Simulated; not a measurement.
## Charge state 0 of Ga_Mg in MgS (F-43m)

Aim: the structure, spin and electronic states of Ga_Mg in MgS (F-43m) with charge 0. The model is a cell of 54 host atoms with 1 Mg taken out and 1 Ga put in.

Calculated with an electronic-structure code; plane-wave PAW DFT, r2SCAN; relaxation and single points of a defect supercell.

**1. The starting structure**

The cell holds 54 atoms: 26 Mg, 27 S and 1 Ga. Cell: a = 12.014 Å, b = 12.014 Å, c = 12.014 Å, α = 60.0°, β = 60.0°, γ = 60.0°. It derives from MgS (space group F-43m). Nearest the centre at fractional (0.333, 0.667, 0.667): Ga35 at 0.00 Å, S34 at 2.45 Å, S30 at 2.45 Å, S18 at 2.45 Å, S36 at 2.45 Å, Mg29 at 4.00 Å, Mg13 at 4.00 Å, Mg25 at 4.00 Å.

As a file:

```xyz
54
Lattice="0.0000 8.4952 8.4952 8.4952 0.0000 8.4952 8.4952 8.4952 0.0000" Properties=species:S:1:pos:R:3 pbc="T T T"
Mg    0.0000    0.0000    0.0000
S     1.4159    1.4159    1.4159
Mg    2.8317    2.8317    0.0000
S     4.2476    4.2476    1.4159
Mg    5.6634    5.6634    0.0000
S     7.0793    7.0793    1.4159
Mg    2.8317    0.0000    2.8317
S     4.2476    1.4159    4.2476
Mg    5.6634    2.8317    2.8317
S     7.0793    4.2476    4.2476
Mg    8.4952    5.6634    2.8317
S     9.9110    7.0793    4.2476
Mg    5.6634    0.0000    5.6634
S     7.0793    1.4159    7.0793
Mg    8.4952    2.8317    5.6634
S     9.9110    4.2476    7.0793
Mg   11.3269    5.6634    5.6634
S    12.7427    7.0793    7.0793
Mg    0.0000    2.8317    2.8317
S     1.4159    4.2476    4.2476
Mg    2.8317    5.6634    2.8317
S     4.2476    7.0793    4.2476
Mg    5.6634    8.4952    2.8317
S     7.0793    9.9110    4.2476
Mg    2.8317    2.8317    5.6634
S     4.2476    4.2476    7.0793
Mg    5.6634    5.6634    5.6634
S     7.0793    7.0793    7.0793
Mg    8.4952    8.4952    5.6634
S     9.9110    9.9110    7.0793
Mg    5.6634    2.8317    8.4952
S     7.0793    4.2476    9.9110
Mg    8.4952    5.6634    8.4952
S     9.9110    7.0793    9.9110
Ga   11.3269    8.4952    8.4952
S    12.7427    9.9110    9.9110
Mg    0.0000    5.6634    5.6634
S     1.4159    7.0793    7.0793
Mg    2.8317    8.4952    5.6634
S     4.2476    9.9110    7.0793
Mg    5.6634   11.3269    5.6634
S     7.0793   12.7427    7.0793
Mg    2.8317    5.6634    8.4952
S     4.2476    7.0793    9.9110
Mg    5.6634    8.4952    8.4952
S     7.0793    9.9110    9.9110
Mg    8.4952   11.3269    8.4952
S     9.9110   12.7427    9.9110
Mg    5.6634    5.6634   11.3269
S     7.0793    7.0793   12.7427
Mg    8.4952    8.4952   11.3269
S     9.9110    9.9110   12.7427
Mg   11.3269   11.3269   11.3269
S    12.7427   12.7427   12.7427
```

Known beforehand: the electronic dielectric constant, 4.14, and the static one, 6.73, computed on the host (DFPT, PBEsol, on the r2SCAN cell), and a cell off the functional's own equilibrium shifts the ionic part.

The cell's shortest repeat is 12.0 Å.

Spin is on, and the cell's moment is fixed at 1 μB.

**2. Geometry, r2SCAN**

Each atom starts 0.05 Å or so off its site in a random direction: a symmetric start keeps its symmetry, and would miss off-centre moves and Jahn–Teller distortions. Forces are taken at one point at (¼, ¼, ¼). The electron count is odd, so at least one spin is unpaired; this run locks the moment at 1 μB.

Contents of q0_M1.relax/input.yaml:

```yaml
crystal:
  lattice:
    - [0.0, 2.83172021, 2.83172021]
    - [2.83172021, 0.0, 2.83172021]
    - [2.83172021, 2.83172021, 0.0]
  atoms:
    - { symbol: Mg, position: [0.0, 0.0, 0.0] }
    - { symbol: S, position: [0.25, 0.25, 0.25] }
  supercell: [3, 3, 3]
  defects: [{ substitution: { at: 34, symbol: Ga } }]
basis:
  ecutwfc: 500
  xc_grid: 2
hamiltonian:
  xc: r2scan
  pseudopotentials: { kind: paw, paw: { folder: soft_1 } }
kpoints:
  mp_grid: { grid: [1, 1, 1], shift: [0.25, 0.25, 0.25] }
magnetization:
  spin_polarized: true
  initial_magnetization: 1
  spin_locking: { lock_magnetization: hard }
scf:
  occupations: { method: fixed }
  max_iter: 100
output:
  forces: true
  charged_corrections: { epsilon: 4.14, static_epsilon: 6.73 }
relax:
  f_tol: 0.02
  max_steps: 80
  random_displacement: { amplitude: 0.05, seed: 6374 }
checkpoint:
  write: "../q0_M1.relax.run"
  compress: false
  write_wavefunctions: true
  write_every: 100000
```

Started as:

```console
> dft run input.yaml --threads 4 --pin off --max-ram 15073MiB --backend cpu --events-out ev --progress --plain --runs-dir out
```

Numbers of over 12 decimals in the logs are rounded to 6 here.

The program printed:

```text
[... repeated set-up lines and file paths are left out, and long positions are rounded to six places ...]
Warning: This run holds its total moment fixed (magnetization.spin_locking.lock_magnetization: hard) and mixes its density by anderson or broyden (scf.mixing.algorithm, typed or taken by auto). [...]
Engine: dft, aarch64-unknown-linux-gnu
Pseudopotentials: kind: paw
Pseudopotential: Mg, paw, valence charge 10, recommended cutoff 500 eV (meta_gga), soft_1/Mg.paw
Pseudopotential: S, paw, valence charge 6, recommended cutoff 500 eV (meta_gga), soft_1/S.paw
Pseudopotential: Ga, paw, valence charge 13, recommended cutoff 500 eV (meta_gga), soft_1/Ga.paw
Functional definition: r2SCAN
  parameter k0 = 0.174
  parameter k1 = 0.065
  parameter a1 = 4.9479
  exchange = r2scan_x(k0 = k0, k1 = k1, a1 = a1)
  correlation = r2scan_c
Crystal: 54 atoms, lattice volume = 1226.153 Å³
Basis set: ecut = 500 eV, 30923 PW (Γ), exchange–correlation on 180×180×180 points (8 copies of the dense FFT grid, shifted against one another)
Bands: 272, of which v1, the nominal top of the filled ones, is band 218 counted from 1 (217 counted from 0)
Symmetry: 1 space group operations
k-points: 1
Non-local potential: Mg, projectors of the file, l = 0: 3, l = 1: 2, l = 2: 1
Non-local potential: S, projectors of the file, l = 0: 2, l = 1: 2, l = 2: 1
Non-local potential: Ga, projectors of the file, l = 0: 2, l = 1: 2, l = 2: 3, l = 3: 1
PAW form: soft (Blöchl's): semilocal exchange-correlation on the pseudo side does not see the compensation charge
PAW frozen core: Mg, regenerated for the run's functional (the file was generated under x = pbe(κ = 0.804, μ = 0.219515), c = pbe(β = 0.066725))
PAW frozen core: S, regenerated for the run's functional (the file was generated under x = pbe(κ = 0.804, μ = 0.219515), c = pbe(β = 0.066725))
PAW frozen core: Ga, regenerated for the run's functional (the file was generated under x = pbe(κ = 0.804, μ = 0.219515), c = pbe(β = 0.066725))
PAW one-centre angular grid: Mg, 302 points (default); XC on 224 Gauss nodes
PAW one-centre angular grid: S, 302 points (default); XC on 160 Gauss nodes
PAW one-centre angular grid: Ga, 590 points (default); XC on 160 Gauss nodes
Initial density: superposition of atomic densities (chi_scale 0.1, normalization cell, long waves kept (reshape's long-wave potential 0.16 eV rms))
Starting moments: Σ|m| = 1 μB on 54 of 54 sites
Initial wavefunctions: pseudopotential atomic-orbital guess
Functional: x = r2scan, c = r2scan; τ floored in thin density (d = 2e-4 eV/Å³)
SCF iter   1: F=—  HF=-78416.171198 eV  |F-HF|=—  |Δ(HF+E_count)|=         —  Δρ=2.19e-2 (↑1.95e-2 ↓2.19e-2)  dr2=2.06e1  dr2_τ=1.05e-1  dr2_m=3.49e-2  M=1.000 μB ∫|m|=1.032 μB  β_m=1.20  ethr=3.10e-3  ⟨swp⟩=5.0  Hψ=1578  notcnv=0  defer=100
preconditioner: auto → Resta (q_TF=auto, 2.296 Å⁻¹)  ε∞=3.1  [insulator: Δε(μ)=0.617 eV  Ē_g=10.989 eV  n_scr=258 (ndim 8)  ℏωp=15.9 eV  f_vac=0.000  ε∞_Penn≈3.1]
spin=Collinear: Resta preconditioning applied to the charge; magnetization (m = ρ↑ − ρ↓) channel mixes plain (no charge-response kernel on spin).
SCF iter   2: F=—  HF=-78416.047375 eV  |F-HF|=—  |Δ(HF+E_count)|=   1.24e-1  Δρ=1.44e-2 (↑1.44e-2 ↓1.43e-2)  dr2=9.65e0  dr2_τ=3.07e-2  dr2_m=1.13e-2  M=1.000 μB ∫|m|=1.155 μB  β_m=1.20  ethr=3.10e-3  ⟨swp⟩=3.0  Hψ=974  notcnv=0  defer=100  κ⁻¹=1.0e0(r=1)
SCF iter   3: F=—  HF=-78417.221658 eV  |F-HF|=—  |Δ(HF+E_count)|=    1.17e0  Δρ=5.31e-3 (↑4.81e-3 ↓5.31e-3)  dr2=1.31e0  dr2_τ=7.02e-3  dr2_m=1.53e-2  M=1.000 μB ∫|m|=1.341 μB  β_m=1.20  ethr=2.22e-3  ⟨swp⟩=3.5  Hψ=934  notcnv=0  defer=103  κ⁻¹=5.2e-2(r=2)
SCF iter   4: F=—  HF=-78417.837471 eV  |F-HF|=—  |Δ(HF+E_count)|=   6.16e-1  Δρ=2.56e-3 (↑2.31e-3 ↓2.56e-3)  dr2=2.41e-1  dr2_τ=1.33e-3  dr2_m=4.14e-3  M=1.000 μB ∫|m|=1.226 μB  β_m=1.20  ethr=3.01e-4  ⟨swp⟩=3.0  Hψ=782  notcnv=0  defer=105  κ⁻¹=1.5e-2(r=3)
SCF iter   5: F=—  HF=-78417.875760 eV  |F-HF|=—  |Δ(HF+E_count)|=   3.83e-2  Δρ=1.33e-3 (↑1.33e-3 ↓1.07e-3)  dr2=4.79e-2  dr2_τ=2.69e-4  dr2_m=2.46e-3  M=1.000 μB ∫|m|=1.198 μB  β_m=1.20  ethr=5.54e-5  ⟨swp⟩=3.0  Hψ=613  notcnv=0  defer=105  κ⁻¹=4.1e-3(r=4)
SCF iter   6: F=—  HF=-78417.892787 eV  |F-HF|=—  |Δ(HF+E_count)|=   1.70e-2  Δρ=4.60e-4 (↑4.23e-4 ↓4.60e-4)  dr2=8.96e-3  dr2_τ=5.99e-5  dr2_m=8.64e-5  M=1.000 μB ∫|m|=1.208 μB  β_m=1.20  ethr=1.10e-5  ⟨swp⟩=4.0  Hψ=918  notcnv=0  defer=105  κ⁻¹=1.2e-3(r=5)
SCF iter   7: F=—  HF=-78417.897673 eV  |F-HF|=—  |Δ(HF+E_count)|=   4.89e-3  Δρ=2.68e-4 (↑2.68e-4 ↓2.67e-4)  dr2=2.97e-3  dr2_τ=2.59e-5  dr2_m=3.09e-5  M=1.000 μB ∫|m|=1.214 μB  β_m=1.20  ethr=2.06e-6  ⟨swp⟩=2.0  Hψ=761  notcnv=0  defer=105  κ⁻¹=1.1e-4(r=6)
SCF iter   8: F=—  HF=-78417.900217 eV  |F-HF|=—  |Δ(HF+E_count)|=   2.54e-3  Δρ=9.33e-5 (↑9.33e-5 ↓9.29e-5)  dr2=3.55e-4  dr2_τ=2.97e-6  dr2_m=3.41e-6  M=1.000 μB ∫|m|=1.212 μB  β_m=1.20  ethr=6.83e-7  ⟨swp⟩=2.0  Hψ=670  notcnv=0  defer=105  κ⁻¹=1.2e-5(r=7)
SCF iter   9: F=—  HF=-78417.900428 eV  |F-HF|=—  |Δ(HF+E_count)|=   2.11e-4  Δρ=4.95e-5 (↑4.95e-5 ↓4.89e-5)  dr2=1.04e-4  dr2_τ=6.67e-7  dr2_m=1.42e-6  M=1.000 μB ∫|m|=1.211 μB  β_m=1.20  ethr=8.15e-8  ⟨swp⟩=2.0  Hψ=571  notcnv=0  defer=105  κ⁻¹=7.0e-6(r=8)
SCF iter  10: F=—  HF=-78417.900486 eV  |F-HF|=—  |Δ(HF+E_count)|=   5.88e-5  Δρ=1.63e-5 (↑1.63e-5 ↓1.54e-5)  dr2=9.79e-6  dr2_τ=9.01e-8  dr2_m=2.44e-7  M=1.000 μB ∫|m|=1.211 μB  β_m=1.20  ethr=2.30e-9  ⟨swp⟩=2.5  Hψ=1730  notcnv=0  κ⁻¹=1.1e-6(r=8)
SCF iter  11: F=—  HF=-78417.900493 eV  |F-HF|=—  |Δ(HF+E_count)|=   6.49e-6  Δρ=1.08e-5 (↑1.08e-5 ↓1.07e-5)  dr2=4.14e-6  dr2_τ=4.80e-8  dr2_m=5.78e-8  M=1.000 μB ∫|m|=1.211 μB  β_m=1.20  ethr=2.25e-9  ⟨swp⟩=4.0  Hψ=1297  notcnv=0  κ⁻¹=1.5e-6(r=8)
SCF iter  12: F=-78417.900499 eV  HF=-78417.900498 eV  |F-HF|=9.12e-8  |Δ(HF+E_count)|=   5.60e-6  Δρ=3.84e-6 (↑3.40e-6 ↓3.84e-6)  dr2=4.95e-7  dr2_τ=3.95e-9  dr2_m=2.79e-8  M=1.000 μB ∫|m|=1.211 μB  ethr=9.52e-10  ⟨swp⟩=4.0  Hψ=1215  notcnv=0
SCF 1 converged in 12 iterations: F = -78417.900499 eV  dr2 = 4.95e-7
  greatest PAW one-centre occupation: 1.000 electrons in one spin orbital (limit 2), on the Mg atom at site 52 (counted from 0), in its partial waves of l = 0
relax step   1: F+E_penalty+E_count = -78417.90049851 eV  Δ(F+E_penalty+E_count) = +0.000e0 eV  max|allowed force component| = 6.249e-1 eV/Å  Δτ_max = 0.0000 Å  (12 SCF iters, dr2 threshold 1.00e-5 eV, accepted)
[... the SCF cycles and remarks between the steps are left out from here to the last step ...]
relax step   2: F+E_penalty+E_count = -78418.32409483 eV  Δ(F+E_penalty+E_count) = -4.236e-1 eV  max|allowed force component| = 2.586e-1 eV/Å  Δτ_max = 0.0630 Å  (7 SCF iters, dr2 threshold 2.44e-5 eV, accepted)
relax step   3: F+E_penalty+E_count = -78418.40028157 eV  Δ(F+E_penalty+E_count) = -7.619e-2 eV  max|allowed force component| = 5.059e-2 eV/Å  Δτ_max = 0.0294 Å  (9 SCF iters, dr2 threshold 4.18e-6 eV, accepted)
SCF iter   1: F=—  HF=-78418.398933 eV  |F-HF|=—  |Δ(HF+E_count)|=         —  Δρ=2.93e-4 (↑2.26e-4 ↓2.93e-4)  dr2=1.72e-3  dr2_τ=1.48e-3  dr2_m=8.17e-5  M=1.000 μB ∫|m|=1.220 μB  β_m=1.20  ethr=6.43e-6  ⟨swp⟩=5.5  Hψ=992  notcnv=0  defer=105
SCF iter   2: F=—  HF=-78418.402259 eV  |F-HF|=—  |Δ(HF+E_count)|=   3.33e-3  Δρ=1.96e-4 (↑1.96e-4 ↓1.81e-4)  dr2=9.19e-4  dr2_τ=1.45e-5  dr2_m=5.16e-6  M=1.000 μB ∫|m|=1.220 μB  β_m=1.20  ethr=3.94e-7  ⟨swp⟩=3.5  Hψ=1179  notcnv=0  defer=105  κ⁻¹=1.0e0(r=1)
SCF iter   3: F=—  HF=-78418.402437 eV  |F-HF|=—  |Δ(HF+E_count)|=   1.78e-4  Δρ=1.23e-4 (↑1.15e-4 ↓1.23e-4)  dr2=3.77e-4  dr2_τ=5.55e-6  dr2_m=1.19e-6  M=1.000 μB ∫|m|=1.220 μB  β_m=1.20  ethr=2.11e-7  ⟨swp⟩=2.0  Hψ=527  notcnv=0  defer=100  κ⁻¹=7.6e-2(r=2)
SCF iter   4: F=—  HF=-78418.402615 eV  |F-HF|=—  |Δ(HF+E_count)|=   1.78e-4  Δρ=2.69e-5 (↑2.44e-5 ↓2.69e-5)  dr2=3.00e-5  dr2_τ=1.54e-7  dr2_m=1.26e-6  M=1.000 μB ∫|m|=1.220 μB  β_m=1.20  ethr=8.67e-8  ⟨swp⟩=2.0  Hψ=877  notcnv=0  defer=100  κ⁻¹=8.7e-3(r=3)
SCF iter   5: F=—  HF=-78418.403184 eV  |F-HF|=—  |Δ(HF+E_count)|=   5.70e-4  Δρ=1.54e-5 (↑1.54e-5 ↓1.46e-5)  dr2=1.38e-5  dr2_τ=3.89e-8  dr2_m=9.72e-8  M=1.000 μB ∫|m|=1.220 μB  β_m=1.20  ethr=6.89e-9  ⟨swp⟩=3.0  Hψ=717  notcnv=0  defer=100  κ⁻¹=2.2e-3(r=4)
SCF iter   6: F=—  HF=-78418.403188 eV  |F-HF|=—  |Δ(HF+E_count)|=   3.46e-6  Δρ=6.50e-6 (↑5.22e-6 ↓6.50e-6)  dr2=1.57e-6  dr2_τ=9.44e-9  dr2_m=1.01e-7  M=1.000 μB ∫|m|=1.220 μB  β_m=1.20  ethr=3.18e-9  ⟨swp⟩=3.0  Hψ=754  notcnv=0  defer=100  κ⁻¹=4.1e-4(r=5)
SCF iter   7: F=—  HF=-78418.403189 eV  |F-HF|=—  |Δ(HF+E_count)|=   1.30e-6  Δρ=3.39e-6 (↑3.39e-6 ↓3.23e-6)  dr2=5.33e-7  dr2_τ=3.80e-9  dr2_m=4.12e-9  M=1.000 μB ∫|m|=1.220 μB  β_m=1.20  ethr=3.61e-10  ⟨swp⟩=3.0  Hψ=754  notcnv=0  defer=100  κ⁻¹=6.2e-5(r=6)
SCF iter   8: F=—  HF=-78418.403189 eV  |F-HF|=—  |Δ(HF+E_count)|=   2.35e-7  Δρ=1.68e-6 (↑1.60e-6 ↓1.68e-6)  dr2=1.19e-7  dr2_τ=1.00e-9  dr2_m=1.73e-9  M=1.000 μB ∫|m|=1.220 μB  β_m=1.20  ethr=1.23e-10  ⟨swp⟩=3.0  Hψ=673  notcnv=0  defer=100  κ⁻¹=3.1e-5(r=7)
SCF iter   9: F=-78418.403189 eV  HF=-78418.403189 eV  |F-HF|=8.47e-9  |Δ(HF+E_count)|=   7.94e-8  Δρ=7.27e-7 (↑6.90e-7 ↓7.27e-7)  dr2=1.73e-8  dr2_τ=8.65e-11  dr2_m=3.46e-10  M=1.000 μB ∫|m|=1.220 μB  ethr=2.30e-11  ⟨swp⟩=4.0  Hψ=1453  notcnv=0
SCF 4 converged in 9 iterations: F = -78418.403189 eV  dr2 = 1.73e-8
relax step   4: F+E_penalty+E_count = -78418.40318944 eV  Δ(F+E_penalty+E_count) = -2.908e-3 eV  max|allowed force component| = 1.744e-2 eV/Å  Δτ_max = 0.0094 Å  (9 SCF iters, accepted)
NSCF: frozen V_eff on 1 k-points
the band table was solved once a step of the walk had ended and its energy, with any forces and stress, was formed, with the checks that follow a solve (2648 applications of the Hamiltonian). They found nothing against the state; [...]
iter 1 solved again at ethr=3.99e-12 eV; its pass at ethr=3.10e-3 eV (dr2=1.73e-8 eV) is discarded
SCF iter   1: F=—  HF=-78418.403189 eV  |F-HF|=—  |Δ(HF+E_count)|=         —  Δρ=7.27e-7 (↑6.89e-7 ↓7.27e-7)  dr2=1.73e-8  dr2_τ=8.66e-11  dr2_m=3.45e-10  M=1.000 μB ∫|m|=1.220 μB  β_m=1.20  ethr=3.99e-12  ⟨swp⟩=1.0  Hψ=1510  notcnv=0
SCF iter   2: F=-78418.403189 eV  HF=-78418.403189 eV  |F-HF|=6.23e-9  |Δ(HF+E_count)|=   4.95e-9  Δρ=5.19e-7 (↑5.19e-7 ↓4.99e-7)  dr2=9.38e-9  dr2_τ=3.87e-11  dr2_m=2.43e-11  M=1.000 μB ∫|m|=1.220 μB  ethr=3.98e-12  ⟨swp⟩=3.0  Hψ=1070  notcnv=0
SCF 5 converged in 2 iterations: F = -78418.403189 eV  dr2 = 9.38e-9
NSCF: frozen V_eff on 1 k-points
the band table was solved once a step of the walk had ended and its energy, with any forces and stress, was formed, with the checks that follow a solve (1800 applications of the Hamiltonian). They found nothing against the state; [...]
SCF converged after 2 iterations
Stability not checked: this state was not tested for a lower state beside it, because the mixer in use, unlike msr1, does not test its closes by its own steps (another_mixer; see scf.mixing.algorithm and scf.lower_state_search)
Magnetization: 1.0000 μB (218.0000 up, 217.0000 down)
Absolute magnetization: 1.1338 μB (∫|ρ↑−ρ↓|, with the PAW one-centre terms)
Spin contamination: 0.0024 ħ² per cell (⟨S²⟩ above its minimum at these occupations)
Per-site moments (μB) at R_I (Å): [(3.307722210890387e-5, 1.010890), (0.000217867, 1.011264), (3.563168213280745e-5, 1.011264), [... 51 left out ...]
Free energy (F): -78418.403189 eV
Harris-Foulkes:  -78418.403189 eV  (|F-HF|=6.23e-9)
Internal energy: -78418.403189 eV  (E = F + TS)
E sigma→0 (E₀):  -78418.403189 eV
Fermi energy:    5.906805 (↑ 5.906805, ↓ 2.845771) eV
--- Per-component energies (eV) ---
  E_band       = -10176.800953
  E_kinetic    = 4814.414495
  E_local      = -53427.319837  (includes V_loc(G=0)·N_el)
  E_nonlocal   = 5900.737138
  E_hartree    = 19008.074212
  E_xc         = -3004.426248
  E_vxc        = -3438.189294  (∫ρ·V_xc dr)
  E_paw        = -26588.954366  (= ΣΔE_a)
  E_vpaw       = -2221.726612  (= ΣTr[D̂ρ^β])
  E_aug_tail   = -0.000479  (compensation charges beyond the density's cutoff)
  E_vtau       = 179.135292  (kinetic-family band-sum trace: ∫τ·v_τ [+ j·A + Jᵃ·Aᵃ] dr)
  E_ewald      = -25116.629927
  E_core_change = -4.298176  (= ΣΔE_core)
  E_smearing   = -0.000000  (= −TS)
  E_closure    = -0.000000  (closes the sum)
  Σ components = -78418.403189   (vs F -78418.403189, Δ=0.00e0)
--- Forces (eV/Å), atoms counted from 1 ---
  atom   1  Mg     0.00282959     0.00164820    -0.00086826
  atom   2  S     -0.00055298     0.00160371    -0.00483892
  [... 10 atoms left out ...]
  atom  13  Mg    -0.00347226    -0.00133657     0.00468651
  [... 4 atoms left out ...]
  atom  18  S      0.00764910    -0.00811087    -0.00369282
  [... 4 atoms left out ...]
  atom  23  Mg    -0.00101231    -0.00100300    -0.00481492
  [... 1 atom left out ...]
  atom  25  Mg     0.00385436    -0.00293116     0.00333477
  [... 4 atoms left out ...]
  atom  30  S     -0.00576419     0.01239198    -0.00579137
  atom  31  Mg     0.00751359    -0.00310714    -0.00434108
  [... 2 atoms left out ...]
  atom  34  S      0.01440733     0.00800716    -0.01217948
  atom  35  Ga    -0.00554492    -0.00454666     0.01175003
  atom  36  S     -0.01680663    -0.00906415    -0.00959626
  [... 16 atoms left out ...]
  atom  53  Mg     0.00032215     0.00316302     0.00258506
  [... 1 atom left out ...]
  max |Σ_I F_I| component: 3.36e-2 eV/Å
--- Band table (eV) ---
  k-point 0 ↑: bands = ["-73.6885", "-73.6881", "-73.6856", "-73.6836", [... 264 left out ...] "11.0088", "11.0100", "11.1819", "11.2281"]
  k-point 0 ↓: bands = ["-73.6881", "-73.6878", "-73.6852", "-73.6834", [... 264 left out ...] "11.0338", "11.0349", "11.2187", "11.2529"]
--- Relaxed structure (4 steps of the walk, 4 accepted, 0 SCFs on fresh bases) ---
  F+E_penalty+E_count = -78418.40318944 eV   max|allowed force component| = 1.744e-2 eV/Å
  atoms:
    - { symbol: Mg, position: [-0.000849, 0.000206, 0.000707] }
    - { symbol: S, position: [0.082660, 0.083862, 0.083758] }
    [... 10 atoms left out ...]
    - { symbol: Mg, position: [-0.002317, 0.666898, 0.002276] }
    [... 4 atoms left out ...]
    - { symbol: S, position: [0.078496, 0.752159, 0.752726] }
    [... 4 atoms left out ...]
    - { symbol: Mg, position: [0.331851, 0.000806, 0.666585] }
    [... 1 atom left out ...]
    - { symbol: Mg, position: [0.332886, 0.331856, 0.002039] }
    [... 4 atoms left out ...]
    - { symbol: S, position: [0.417971, 0.413009, 0.752490] }
    - { symbol: Mg, position: [0.331936, 0.665699, 0.000941] }
    [... 2 atoms left out ...]
    - { symbol: S, position: [0.418698, 0.752545, 0.412083] }
    - { symbol: Ga, position: [0.331246, 0.665749, 0.665599] }
    - { symbol: S, position: [0.415041, 0.749910, 0.750191] }
    [... 16 atoms left out ...]
    - { symbol: Mg, position: [0.665860, 0.666218, 0.666733] }
    [... 1 atom left out ...]
```

Run time: 4.8 min. Hardware: 4 threads of Arm Neoverse V2, shared host; peak memory 5 GiB.

The steps of the relaxation:

```csv
step,energy less that of the first step (eV),largest force component (eV/Å)
1,0.0000,0.6249
2,-0.4236,0.2586
3,-0.4998,0.0506
4,-0.5027,0.0174
```

The atoms that moved most (Å, from the sites as typed, ahead of the random displacement, the mean shift of all atoms taken out):

```csv
atom,dx,dy,dz,length
S34,-0.023,-0.020,0.044,0.053
S18,0.036,-0.016,-0.018,0.043
S30,-0.015,0.034,-0.015,0.040
Ga35,-0.022,-0.025,-0.021,0.039
Mg51,-0.012,0.005,0.017,0.021
Mg13,0.016,0.001,-0.013,0.020
Mg47,-0.013,0.015,0.000,0.020
Mg21,0.001,-0.013,0.015,0.020
```

The largest force component ends at 0.0174 eV/Å, within the tolerance of 0.02 eV/Å. The energy fell by 0.50 eV, counted from the randomly displaced start.

Neighbours of Ga35 at the end:

```csv
atom,distance (Å)
S36,2.477
S30,2.480
S18,2.480
S34,2.487
Mg33,3.980
Mg29,3.982
Mg17,3.983
Mg5,4.021
Mg21,4.021
Mg51,4.024
Mg47,4.026
Mg13,4.026
Mg25,4.027
Mg53,4.030
Mg31,4.033
Mg23,4.035
```

(Part 1 of 2 ends here.)

[Logs are printed without paths, hosts, clocks, repeated set-up lines and the standing remarks that a program may print on its own settings, such as how far it seeks lower states.]

[Hosts, paths, dates, database ids (printed as entryN), source tags and the programs' standing remarks are cut or masked in the printed files.]

[A defect's name tells the site on which it was built; relaxed atoms can leave that site.]

[For some hosts the program warned that the k-mesh of the response run may be too coarse for force constants and the static dielectric constant; such warnings are not shown here.]
